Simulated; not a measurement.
# The vacancy V_Na in Na2WO4 (Fd-3m) at charge +1

One charge state (+1) of a vacancy in Na2WO4 (Fd-3m), run in a cell of 56 host atoms with 1 Na taken out.

Program: an electronic-structure code. Level of theory: plane-wave PAW DFT, PBEsol; relaxation and single points of a defect supercell at fixed charge in a uniform background. Results are calculated unless marked as measured.

## 1. Set-up

The cell holds 55 atoms: 15 Na, 8 W and 32 O. Cell: a = 9.109 Å, b = 9.109 Å, c = 9.109 Å, α = 90.0°, β = 90.0°, γ = 90.0°. It derives from Na2WO4 (space group Fd-3m). Nearest the centre at fractional (0.875, 0.375, 0.625): O46 at 2.39 Å, O38 at 2.39 Å, O27 at 2.39 Å, O42 at 2.39 Å, O54 at 2.39 Å, O28 at 2.39 Å, Na3 at 3.22 Å, Na14 at 3.22 Å. The cell carries charge +1.

Known beforehand: the electronic dielectric constant, 2.87, and the static one, 6.09, from a response run on this crystal (DFPT, PBEsol) at that run's own cell.

The cell's shortest repeat is 9.1 Å.

Spin is on, and the cell's moment is fixed at 2 μB.

## 2. Geometry, PBEsol

Random displacements of about 0.05 Å break the site symmetry at the start, so that the relaxation can reach a distorted minimum if there is one. Forces are taken at one point at (¼, ¼, ¼). The cell holds 1 electron fewer than the neutral one, with a uniform background that keeps it neutral on the whole. The moment is locked at 2 μB to get this spin state; other moments, where tried, are runs of their own.

qp1_M2.relax/input.yaml reads:

```yaml
crystal:
  lattice:
    - [9.1091061, 0.0, 0.0]
    - [0.0, 9.1091061, 0.0]
    - [0.0, 0.0, 9.1091061]
  atoms:
    - { symbol: Na, position: [0.125, 0.375, 0.375] }
    - { symbol: Na, position: [0.125, 0.875, 0.875] }
    - { symbol: Na, position: [0.625, 0.375, 0.875] }
    - { symbol: Na, position: [0.625, 0.875, 0.375] }
    - { symbol: Na, position: [0.375, 0.125, 0.375] }
    - { symbol: Na, position: [0.375, 0.625, 0.875] }
    - { symbol: Na, position: [0.875, 0.125, 0.875] }
    - { symbol: Na, position: [0.875, 0.625, 0.375] }
    - { symbol: Na, position: [0.375, 0.375, 0.125] }
    - { symbol: Na, position: [0.375, 0.875, 0.625] }
    - { symbol: Na, position: [0.875, 0.375, 0.625] }
    - { symbol: Na, position: [0.875, 0.875, 0.125] }
    - { symbol: Na, position: [0.125, 0.125, 0.125] }
    - { symbol: Na, position: [0.125, 0.625, 0.625] }
    - { symbol: Na, position: [0.625, 0.125, 0.625] }
    - { symbol: Na, position: [0.625, 0.625, 0.125] }
    - { symbol: W, position: [0.25, 0.25, 0.75] }
    - { symbol: W, position: [0.25, 0.75, 0.25] }
    - { symbol: W, position: [0.75, 0.25, 0.25] }
    - { symbol: W, position: [0.75, 0.75, 0.75] }
    - { symbol: W, position: [0.0, 0.0, 0.5] }
    - { symbol: W, position: [0.0, 0.5, 0.0] }
    - { symbol: W, position: [0.5, 0.0, 0.0] }
    - { symbol: W, position: [0.5, 0.5, 0.5] }
    - { symbol: O, position: [0.36328797, 0.13671203, 0.63671203] }
    - { symbol: O, position: [0.36328797, 0.63671203, 0.13671203] }
    - { symbol: O, position: [0.86328797, 0.13671203, 0.13671203] }
    - { symbol: O, position: [0.86328797, 0.63671203, 0.63671203] }
    - { symbol: O, position: [0.13671203, 0.36328797, 0.63671203] }
    - { symbol: O, position: [0.13671203, 0.86328797, 0.13671203] }
    - { symbol: O, position: [0.63671203, 0.36328797, 0.13671203] }
    - { symbol: O, position: [0.63671203, 0.86328797, 0.63671203] }
    - { symbol: O, position: [0.13671203, 0.13671203, 0.86328797] }
    - { symbol: O, position: [0.13671203, 0.63671203, 0.36328797] }
    - { symbol: O, position: [0.63671203, 0.13671203, 0.36328797] }
    - { symbol: O, position: [0.63671203, 0.63671203, 0.86328797] }
    - { symbol: O, position: [0.36328797, 0.36328797, 0.86328797] }
    - { symbol: O, position: [0.36328797, 0.86328797, 0.36328797] }
    - { symbol: O, position: [0.86328797, 0.36328797, 0.36328797] }
    - { symbol: O, position: [0.86328797, 0.86328797, 0.86328797] }
    - { symbol: O, position: [0.38671203, 0.11328797, 0.11328797] }
    - { symbol: O, position: [0.38671203, 0.61328797, 0.61328797] }
    - { symbol: O, position: [0.88671203, 0.11328797, 0.61328797] }
    - { symbol: O, position: [0.88671203, 0.61328797, 0.11328797] }
    - { symbol: O, position: [0.11328797, 0.38671203, 0.11328797] }
    - { symbol: O, position: [0.11328797, 0.88671203, 0.61328797] }
    - { symbol: O, position: [0.61328797, 0.38671203, 0.61328797] }
    - { symbol: O, position: [0.61328797, 0.88671203, 0.11328797] }
    - { symbol: O, position: [0.11328797, 0.11328797, 0.38671203] }
    - { symbol: O, position: [0.11328797, 0.61328797, 0.88671203] }
    - { symbol: O, position: [0.61328797, 0.11328797, 0.88671203] }
    - { symbol: O, position: [0.61328797, 0.61328797, 0.38671203] }
    - { symbol: O, position: [0.38671203, 0.38671203, 0.38671203] }
    - { symbol: O, position: [0.38671203, 0.88671203, 0.88671203] }
    - { symbol: O, position: [0.88671203, 0.38671203, 0.88671203] }
    - { symbol: O, position: [0.88671203, 0.88671203, 0.38671203] }
  supercell: [1, 1, 1]
  defects: [{ vacancy: 10 }]
total_charge: 1
basis:
  ecutwfc: 420
  xc_grid: 2
hamiltonian:
  xc: pbesol
kpoints:
  mp_grid: { grid: [1, 1, 1], shift: [0.25, 0.25, 0.25] }
magnetization:
  spin_polarized: true
  initial_magnetization: 2
  spin_locking: { lock_magnetization: hard }
scf:
  occupations: { method: fixed }
  max_iter: 80
output:
  forces: true
  charged_corrections: { epsilon: 2.87, static_epsilon: 6.09 }
relax:
  f_tol: 0.02
  max_steps: 80
  random_displacement: { amplitude: 0.05, seed: 205 }
checkpoint:
  write: "../qp1_M2.relax.run"
  compress: false
  write_wavefunctions: true
  write_every: 100000
```

Launch:

```
> dft run input.yaml --threads 4 --pin off --max-ram 7536MiB --backend cpu --events-out ev --progress --plain --runs-dir out
```

Numbers of over 12 decimals in the logs are rounded to 6 here.

Output:

```text
[... repeated set-up lines and file paths are left out, and long positions are rounded to six places ...]
Engine: dft, aarch64-unknown-linux-gnu
Pseudopotentials: kind: paw
Pseudopotential: Na, paw, valence charge 9, recommended cutoff 420 eV (normal), Na.paw
Pseudopotential: W, paw, valence charge 14, recommended cutoff 420 eV (normal), W.paw
Pseudopotential: O, paw, valence charge 6, recommended cutoff 420 eV (normal), O.paw
Functional definition: PBEsol
  exchange = pbesol_x
  correlation = pbesol_c
Crystal: 55 atoms, lattice volume = 755.835 Å³
Basis set: ecut = 420 eV, 14771 PW (Γ), exchange–correlation on 128×128×128 points (8 copies of the dense FFT grid, shifted against one another)
Bands: 275, of which v1, the nominal top of the filled ones, is band 219 counted from 1 (218 counted from 0)
Symmetry: 1 space group operations
k-points: 1
Non-local potential: Na, projectors of the file, l = 0: 3, l = 1: 2, l = 2: 1
Non-local potential: W, projectors of the file, l = 0: 3, l = 1: 2, l = 2: 2, l = 3: 1
Non-local potential: O, projectors of the file, l = 0: 2, l = 1: 2, l = 2: 1
PAW form: soft (Blöchl's): semilocal exchange-correlation on the pseudo side does not see the compensation charge
PAW frozen core: Na, regenerated for the run's functional, and the local potential with it (the file was generated under x = pbe(κ = 0.804, μ = 0.219515), c = pbe(β = 0.066725))
PAW frozen core: W, regenerated for the run's functional, and the local potential with it (the file was generated under x = pbe(κ = 0.804, μ = 0.219515), c = pbe(β = 0.066725))
PAW frozen core: O, regenerated for the run's functional, and the local potential with it (the file was generated under x = pbe(κ = 0.804, μ = 0.219515), c = pbe(β = 0.066725))
PAW one-centre angular grid: Na, 110 points (default); XC on 64 Gauss nodes
PAW one-centre angular grid: W, 590 points (default); XC on 64 Gauss nodes
PAW one-centre angular grid: O, 110 points (default); XC on 64 Gauss nodes
Initial density: superposition of atomic densities (chi_scale 0.1, normalization cell, long waves kept (reshape's long-wave potential 0.44 eV rms))
Starting moments: Σ|m| = 2 μB on 55 of 55 sites
Initial wavefunctions: pseudopotential atomic-orbital guess
Functional: x = pbesol(κ = 0.804, μ = 0.123457), c = pbesol(β = 0.046)
SCF iter   1: F=—  HF=-122229.461116 eV  |F-HF|=—  |Δ(HF+E_count)|=         —  Δρ=6.31e-2 (↑5.65e-2 ↓6.31e-2)  dr2=1.82e2  dr2_m=1.02e0  M=2.000 μB ∫|m|=2.124 μB  β_m=0.30  ethr=3.10e-3  ⟨swp⟩=5.0  Hψ=1614  notcnv=0  defer=102
preconditioner: auto → Resta (q_TF=auto, 2.491 Å⁻¹)  ε∞=3.8  [insulator: Δε(μ)=0.140 eV  Ē_g=12.948 eV  n_scr=202 (ndim 8)  ℏωp=21.5 eV  f_vac=0.008  ε∞_Penn≈3.8]
spin=Collinear: Resta preconditioning applied to the charge; magnetization (m = ρ↑ − ρ↓) channel mixes plain (no charge-response kernel on spin).
SCF iter   2: F=—  HF=-122193.112285 eV  |F-HF|=—  |Δ(HF+E_count)|=    3.63e1  Δρ=3.87e-2 (↑3.09e-2 ↓3.87e-2)  dr2=5.63e1  dr2_m=6.84e-1  M=2.000 μB ∫|m|=2.162 μB  β_m=0.42  ethr=3.10e-3  ⟨swp⟩=2.5  Hψ=944  notcnv=0  defer=105
SCF iter   3: F=—  HF=-122181.830657 eV  |F-HF|=—  |Δ(HF+E_count)|=    1.13e1  Δρ=4.37e-2 (↑1.94e-2 ↓4.37e-2)  dr2=3.92e1  dr2_m=1.66e0  M=2.000 μB ∫|m|=2.357 μB  β_m=0.38  ethr=3.10e-3  ⟨swp⟩=3.0  Hψ=954  notcnv=0  defer=102
SCF iter   4: F=—  HF=-122178.015557 eV  |F-HF|=—  |Δ(HF+E_count)|=    3.82e0  Δρ=3.18e-2 (↑1.16e-2 ↓3.18e-2)  dr2=1.89e1  dr2_m=1.20e0  M=2.000 μB ∫|m|=2.336 μB  β_m=0.39  ethr=3.10e-3  ⟨swp⟩=3.0  Hψ=784  notcnv=0  defer=106
SCF iter   5: F=—  HF=-122176.317686 eV  |F-HF|=—  |Δ(HF+E_count)|=    1.70e0  Δρ=1.93e-2 (↑9.36e-3 ↓1.93e-2)  dr2=6.92e0  dr2_m=3.88e-1  M=2.000 μB ∫|m|=2.301 μB  β_m=0.39  ethr=3.10e-3  ⟨swp⟩=2.0  Hψ=849  notcnv=0  defer=106
SCF iter   6: F=—  HF=-122175.437786 eV  |F-HF|=—  |Δ(HF+E_count)|=   8.80e-1  Δρ=1.67e-2 (↑6.85e-3 ↓1.67e-2)  dr2=4.65e0  dr2_m=2.94e-1  M=2.000 μB ∫|m|=2.328 μB  β_m=0.35  ethr=1.58e-3  ⟨swp⟩=3.0  Hψ=988  notcnv=0  defer=103
SCF iter   7: F=—  HF=-122175.070683 eV  |F-HF|=—  |Δ(HF+E_count)|=   3.67e-1  Δρ=1.50e-2 (↑4.02e-3 ↓1.50e-2)  dr2=3.59e0  dr2_m=3.15e-1  M=2.000 μB ∫|m|=2.368 μB  β_m=0.34  ethr=1.06e-3  ⟨swp⟩=2.0  Hψ=647  notcnv=0  defer=107
SCF iter   8: F=—  HF=-122174.952449 eV  |F-HF|=—  |Δ(HF+E_count)|=   1.18e-1  Δρ=1.13e-2 (↑2.87e-3 ↓1.13e-2)  dr2=1.67e0  dr2_m=2.06e-1  M=2.000 μB ∫|m|=2.377 μB  β_m=0.33  ethr=8.21e-4  ⟨swp⟩=2.5  Hψ=516  notcnv=0  defer=106
SCF iter   9: F=—  HF=-122174.959450 eV  |F-HF|=—  |Δ(HF+E_count)|=   7.00e-3  Δρ=1.22e-2 (↑2.36e-3 ↓1.22e-2)  dr2=1.57e0  dr2_m=2.26e-1  M=2.000 μB ∫|m|=2.386 μB  β_m=0.31  ethr=3.80e-4  ⟨swp⟩=2.0  Hψ=526  notcnv=0  defer=106
SCF iter  10: F=—  HF=-122174.873096 eV  |F-HF|=—  |Δ(HF+E_count)|=   8.64e-2  Δρ=5.86e-3 (↑1.47e-3 ↓5.86e-3)  dr2=3.32e-1  dr2_m=5.72e-2  M=2.000 μB ∫|m|=2.378 μB  β_m=0.42  ethr=3.59e-4  ⟨swp⟩=2.0  Hψ=454  notcnv=0  defer=108
SCF iter  11: F=—  HF=-122174.874670 eV  |F-HF|=—  |Δ(HF+E_count)|=   1.57e-3  Δρ=4.62e-3 (↑1.20e-3 ↓4.62e-3)  dr2=2.39e-1  dr2_m=3.52e-2  M=2.000 μB ∫|m|=2.386 μB  β_m=0.38  ethr=7.58e-5  ⟨swp⟩=2.5  Hψ=625  notcnv=0  defer=108
SCF iter  12: F=—  HF=-122174.870606 eV  |F-HF|=—  |Δ(HF+E_count)|=   4.06e-3  Δρ=3.18e-3 (↑6.02e-4 ↓3.18e-3)  dr2=1.16e-1  dr2_m=1.63e-2  M=2.000 μB ∫|m|=2.392 μB  β_m=0.35  ethr=5.45e-5  ⟨swp⟩=2.5  Hψ=493  notcnv=0  defer=108
SCF iter  13: F=—  HF=-122174.873420 eV  |F-HF|=—  |Δ(HF+E_count)|=   2.81e-3  Δρ=3.25e-3 (↑5.69e-4 ↓3.25e-3)  dr2=1.21e-1  dr2_m=1.59e-2  M=2.000 μB ∫|m|=2.394 μB  β_m=0.27  ethr=2.65e-5  ⟨swp⟩=2.5  Hψ=472  notcnv=0  defer=108
SCF iter  14: F=—  HF=-122174.870156 eV  |F-HF|=—  |Δ(HF+E_count)|=   3.26e-3  Δρ=8.92e-4 (↑3.24e-4 ↓8.92e-4)  dr2=8.05e-3  dr2_m=1.59e-3  M=2.000 μB ∫|m|=2.396 μB  β_m=0.29  ethr=2.65e-5  ⟨swp⟩=2.0  Hψ=519  notcnv=0  defer=108
SCF iter  15: F=—  HF=-122174.872508 eV  |F-HF|=—  |Δ(HF+E_count)|=   2.35e-3  Δρ=8.36e-4 (↑2.40e-4 ↓8.36e-4)  dr2=7.87e-3  dr2_m=1.22e-3  M=2.000 μB ∫|m|=2.398 μB  β_m=0.26  ethr=1.84e-6  ⟨swp⟩=1.5  Hψ=575  notcnv=0  defer=108
SCF iter  16: F=—  HF=-122174.872534 eV  |F-HF|=—  |Δ(HF+E_count)|=   2.54e-5  Δρ=4.29e-4 (↑1.51e-4 ↓4.29e-4)  dr2=2.11e-3  dr2_m=2.78e-4  M=2.000 μB ∫|m|=2.400 μB  β_m=0.24  ethr=1.80e-6  ⟨swp⟩=1.0  Hψ=450  notcnv=0  defer=108
SCF iter  17: F=—  HF=-122174.872573 eV  |F-HF|=—  |Δ(HF+E_count)|=   3.89e-5  Δρ=2.33e-4 (↑1.10e-4 ↓2.33e-4)  dr2=5.42e-4  dr2_m=1.23e-4  M=2.000 μB ∫|m|=2.401 μB  β_m=0.27  ethr=4.81e-7  ⟨swp⟩=1.0  Hψ=450  notcnv=0  defer=108
[...]
SCF iter   8: F=—  HF=-122176.342960 eV  |F-HF|=—  |Δ(HF+E_count)|=   3.74e-8  Δρ=1.39e-5 (↑7.96e-6 ↓1.39e-5)  dr2=1.76e-6  dr2_m=4.11e-7  M=2.000 μB ∫|m|=2.406 μB  β_m=0.34  ethr=7.93e-10  ⟨swp⟩=1.0  Hψ=462  notcnv=0  defer=88
SCF iter   9: F=—  HF=-122176.342960 eV  |F-HF|=—  |Δ(HF+E_count)|=   2.84e-7  Δρ=1.24e-5 (↑3.38e-6 ↓1.24e-5)  dr2=1.59e-6  dr2_m=2.57e-7  M=2.000 μB ∫|m|=2.406 μB  β_m=0.28  ethr=4.01e-10  ⟨swp⟩=2.5  Hψ=718  notcnv=0  defer=88
SCF iter  10: F=—  HF=-122176.342960 eV  |F-HF|=—  |Δ(HF+E_count)|=   7.31e-9  Δρ=6.34e-6 (↑2.47e-6 ↓6.34e-6)  dr2=5.32e-7  dr2_m=5.70e-8  M=2.000 μB ∫|m|=2.406 μB  β_m=0.25  ethr=3.64e-10  ⟨swp⟩=1.5  Hψ=464  notcnv=0  defer=88
SCF iter  11: F=—  HF=-122176.342960 eV  |F-HF|=—  |Δ(HF+E_count)|=  3.93e-10  Δρ=3.07e-6 (↑1.73e-6 ↓3.07e-6)  dr2=1.07e-7  dr2_m=1.90e-8  M=2.000 μB ∫|m|=2.406 μB  β_m=0.27  ethr=1.22e-10  ⟨swp⟩=1.0  Hψ=462  notcnv=0  defer=88
iter 12 did not close the SCF: its close was put off for a magnetic moment that had not settled (scf_convergence_deferred on its scf_iter line)
SCF iter  12: F=-122176.342960 eV  HF=-122176.342960 eV  |F-HF|=3.42e-8  |Δ(HF+E_count)|=   1.78e-8  Δρ=2.31e-6 (↑9.70e-7 ↓2.31e-6)  dr2=6.12e-8  dr2_m=9.48e-9  M=2.000 μB ∫|m|=2.406 μB  β_m=0.27  ethr=2.28e-11  ⟨swp⟩=2.5  Hψ=1055  notcnv=0
iter 13 did not close the SCF: its close was put off for a magnetic moment that had not settled (scf_convergence_deferred on its scf_iter line)
SCF iter  13: F=-122176.342960 eV  HF=-122176.342960 eV  |F-HF|=1.66e-8  |Δ(HF+E_count)|=   3.74e-9  Δρ=1.56e-6 (↑6.73e-7 ↓1.56e-6)  dr2=3.07e-8  dr2_m=4.31e-9  M=2.000 μB ∫|m|=2.406 μB  β_m=0.24  ethr=1.40e-11  ⟨swp⟩=1.0  Hψ=1020  notcnv=0
iter 14 did not close the SCF: its close was put off for a magnetic moment that had not settled (scf_convergence_deferred on its scf_iter line)
SCF iter  14: F=-122176.342960 eV  HF=-122176.342960 eV  |F-HF|=3.84e-9  |Δ(HF+E_count)|=   2.20e-9  Δρ=9.16e-7 (↑4.61e-7 ↓9.16e-7)  dr2=1.05e-8  dr2_m=1.60e-9  M=2.000 μB ∫|m|=2.406 μB  β_m=0.28  ethr=7.01e-12  ⟨swp⟩=1.0  Hψ=1020  notcnv=0
iter 15 did not close the SCF: its close was put off for a magnetic moment that had not settled (scf_convergence_deferred on its scf_iter line)
SCF iter  15: F=-122176.342960 eV  HF=-122176.342960 eV  |F-HF|=3.83e-9  |Δ(HF+E_count)|=   1.95e-9  Δρ=7.20e-7 (↑2.67e-7 ↓7.20e-7)  dr2=6.66e-9  dr2_m=8.46e-10  M=2.000 μB ∫|m|=2.406 μB  β_m=0.27  ethr=2.41e-12  ⟨swp⟩=1.0  Hψ=1020  notcnv=0
SCF iter  16: F=-122176.342960 eV  HF=-122176.342960 eV  |F-HF|=6.26e-10  |Δ(HF+E_count)|=  4.80e-10  Δρ=4.05e-7 (↑1.89e-7 ↓4.05e-7)  dr2=1.95e-9  dr2_m=2.69e-10  M=2.000 μB ∫|m|=2.406 μB  ethr=1.52e-12  ⟨swp⟩=1.0  Hψ=1020  notcnv=0
SCF 6 converged in 16 iterations: F = -122176.342960 eV  dr2 = 1.95e-9
relax step   6: F+E_penalty+E_count = -122176.34295984 eV  Δ(F+E_penalty+E_count) = -1.105e-4 eV  max|allowed force component| = 7.449e-3 eV/Å  Δτ_max = 0.0025 Å  (16 SCF iters, accepted)
NSCF: frozen V_eff on 1 k-points
the band table was solved once a step of the walk had ended and its energy, with any forces and stress, was formed, with the checks that follow a solve (2201 applications of the Hamiltonian). They found nothing against the state; [...]
SCF converged after 16 iterations
Stability checked in part: among states of this total moment the steps that led to this state did not find it unstable. No probe was made; neither looks for a lower state of another moment (fixed_total_moment; see scf.lower_state_search)
Magnetization: 2.0000 μB (220.0000 up, 218.0000 down)
Absolute magnetization: 2.4075 μB (∫|ρ↑−ρ↓|, with the PAW one-centre terms)
Spin contamination: 0.0041 ħ² per cell (⟨S²⟩ above its minimum at these occupations)
Per-site moments (μB) at R_I (Å): [(0.0001139, 0.960770), (0.000162039, 0.981858), (0.000111807, 0.960616), [... 52 left out ...]
Free energy (F): -122176.342960 eV
Harris-Foulkes:  -122176.342960 eV  (|F-HF|=6.26e-10)
Internal energy: -122176.342960 eV  (E = F + TS)
E sigma→0 (E₀):  -122176.342960 eV
Fermi energy:    4.037208 (↑ 3.967838, ↓ 4.037208) eV
--- Per-component energies (eV) ---
  E_band       = -5745.053786
  E_kinetic    = 10951.930023
  E_local      = -40119.664875  (includes V_loc(G=0)·N_el)
  E_nonlocal   = 3305.128752
  E_hartree    = 14223.891780
  E_xc         = -4998.565365
  E_vxc        = -5602.299110  (∫ρ·V_xc dr)
  E_paw        = -76154.791120  (= ΣΔE_a)
  E_vpaw       = -2728.010748  (= ΣTr[D̂ρ^β])
  E_aug_tail   = 0.078526  (compensation charges beyond the density's cutoff)
  E_ewald      = -29388.074637
  E_core_change = 3.723957  (= ΣΔE_core)
  E_smearing   = -0.000000  (= −TS)
  E_closure    = 0.000000  (closes the sum)
  E_deformation_potential = 13.931421  (in the stress; not in F)
  Σ components = -122176.342960   (vs F -122176.342960, Δ=0.00e0)
--- Forces (eV/Å), atoms counted from 1 ---
  atom   1  Na     0.00029179    -0.00048752     0.00014859
  atom   2  Na    -0.00016627     0.00014379     0.00018856
  atom   3  Na    -0.00195352    -0.00190000     0.00045756
  [... 3 atoms left out ...]
  atom   7  Na    -0.00083907    -0.00018069    -0.00064675
  atom   8  Na    -0.00041003     0.00000216    -0.00089890
  [... 5 atoms left out ...]
  atom  14  Na     0.00040021     0.00123621     0.00028716
  [... 12 atoms left out ...]
  atom  27  O     -0.00067901     0.00010724     0.00011185
  atom  28  O     -0.00044375    -0.00069571     0.00013105
  [... 9 atoms left out ...]
  atom  38  O     -0.00482165    -0.00498717    -0.00521251
  [... 3 atoms left out ...]
  atom  42  O      0.00489105    -0.00478737    -0.00448116
  [... 3 atoms left out ...]
  atom  46  O     -0.00296403     0.00392897    -0.00399575
  [... 7 atoms left out ...]
  atom  54  O     -0.00217763    -0.00193824    -0.00231832
  [... 1 atom left out ...]
  max |Σ_I F_I| component: 4.04e-5 eV/Å
--- Charged-cell corrections in eV (Makov–Payne, q = +1.000 e, ε = 6.090) ---
  F (periodic)     = -122176.342960  (uncorrected; the corrections below are reported, never added to it)
  E_corr1          = +0.368242  (monopole, q²α_M/2εL)
  F Makov-Payne    = -122175.974718  (F + E_corr1; no measured alignment; for a localised charge, not one spread in a band: unchecked)
  no potential alignment in this run, which stands beside a crystal: run the host's input off dft write-host-input, and read the two finished runs by dft place-levels (neither reads a slab, a wire or a sheet, whose cell leaves a vacuum)
--- Band table (eV) ---
  k-point 0 ↑: bands = ["-68.7714", "-68.7708", "-68.7641", "-68.7640", [... 267 left out ...] "14.1416", "14.3113", "14.3529", "14.4363"]
  k-point 0 ↓: bands = ["-68.7790", "-68.7785", "-68.7745", "-68.7744", [... 267 left out ...] "14.1523", "14.3257", "14.3740", "14.4556"]
--- Relaxed structure (6 steps of the walk, 6 accepted, 0 SCFs on fresh bases) ---
  F+E_penalty+E_count = -122176.34295984 eV   max|allowed force component| = 7.449e-3 eV/Å
  atoms:
    - { symbol: Na, position: [0.115311, 0.369730, 0.384013] }
    - { symbol: Na, position: [0.124008, 0.873826, 0.873670] }
    - { symbol: Na, position: [0.634964, 0.379659, 0.865136] }
    [... 3 atoms left out ...]
    - { symbol: Na, position: [0.880043, 0.134397, 0.865267] }
    - { symbol: Na, position: [0.870099, 0.614943, 0.384048] }
    [... 5 atoms left out ...]
    - { symbol: Na, position: [0.636106, 0.135652, 0.619369] }
    [... 12 atoms left out ...]
    - { symbol: O, position: [0.859482, 0.648351, 0.637275] }
    - { symbol: O, position: [0.148844, 0.359033, 0.637272] }
    [... 9 atoms left out ...]
    - { symbol: O, position: [0.861617, 0.361266, 0.349372] }
    [... 3 atoms left out ...]
    - { symbol: O, position: [0.890529, 0.100937, 0.612004] }
    [... 3 atoms left out ...]
    - { symbol: O, position: [0.601276, 0.390110, 0.611928] }
    [... 7 atoms left out ...]
    - { symbol: O, position: [0.888540, 0.388016, 0.899949] }
    [... 1 atom left out ...]
```

Wall time 4.1 min (4 threads of Arm Neoverse V1, shared host); peak memory 2.4 GiB.

Step by step:

| step | energy less that of the first step (eV) | largest force component (eV/Å) |
| --- | --- | --- |
| 1 | 0.0000 | 4.4778 |
| 2 | -1.3022 | 0.9367 |
| 3 | -1.4585 | 0.1584 |
| 4 | -1.4627 | 0.1171 |
| 5 | -1.4701 | 0.0220 |
| 6 | -1.4702 | 0.0074 |

The atoms that moved most (Å, from the sites as typed, ahead of the random displacement, the mean shift of all atoms taken out):

| atom | dx | dy | dz | length |
| --- | --- | --- | --- | --- |
| Na13 | -0.102 | -0.102 | 0.049 | 0.153 |
| Na14 | 0.101 | 0.100 | -0.048 | 0.150 |
| Na3 | 0.090 | 0.046 | -0.086 | 0.133 |
| Na7 | 0.046 | 0.089 | -0.085 | 0.131 |
| Na8 | -0.045 | -0.088 | 0.086 | 0.131 |
| Na1 | -0.089 | -0.045 | 0.086 | 0.131 |
| O54 | 0.016 | 0.015 | 0.124 | 0.126 |
| O38 | -0.016 | -0.015 | -0.123 | 0.125 |

The largest force component ends at 0.0074 eV/Å, within the tolerance of 0.02 eV/Å. The energy fell by 1.47 eV, counted from the randomly displaced start.

The atoms nearest to the centre after the run:

| atom | distance (Å) |
| --- | --- |
| O27 | 2.496 |
| O46 | 2.500 |
| O28 | 2.501 |
| O42 | 2.503 |
| O54 | 2.510 |
| O38 | 2.517 |
| Na13 | 3.074 |
| Na14 | 3.081 |
| Na3 | 3.093 |
| Na7 | 3.098 |
| Na8 | 3.098 |
| Na1 | 3.100 |

(Continued in part 2 of 2.)

[Logs are printed without paths, hosts, clocks, repeated set-up lines and the standing remarks that a program may print on its own settings, such as how far it seeks lower states.]

[Hosts, paths, dates, database ids (printed as entryN), source tags and the programs' standing remarks are cut or masked in the printed files.]

[A defect's name tells the site on which it was built; relaxed atoms can leave that site.]

[For some hosts the program warned that the k-mesh of the response run may be too coarse for force constants and the static dielectric constant; such warnings are not shown here.]
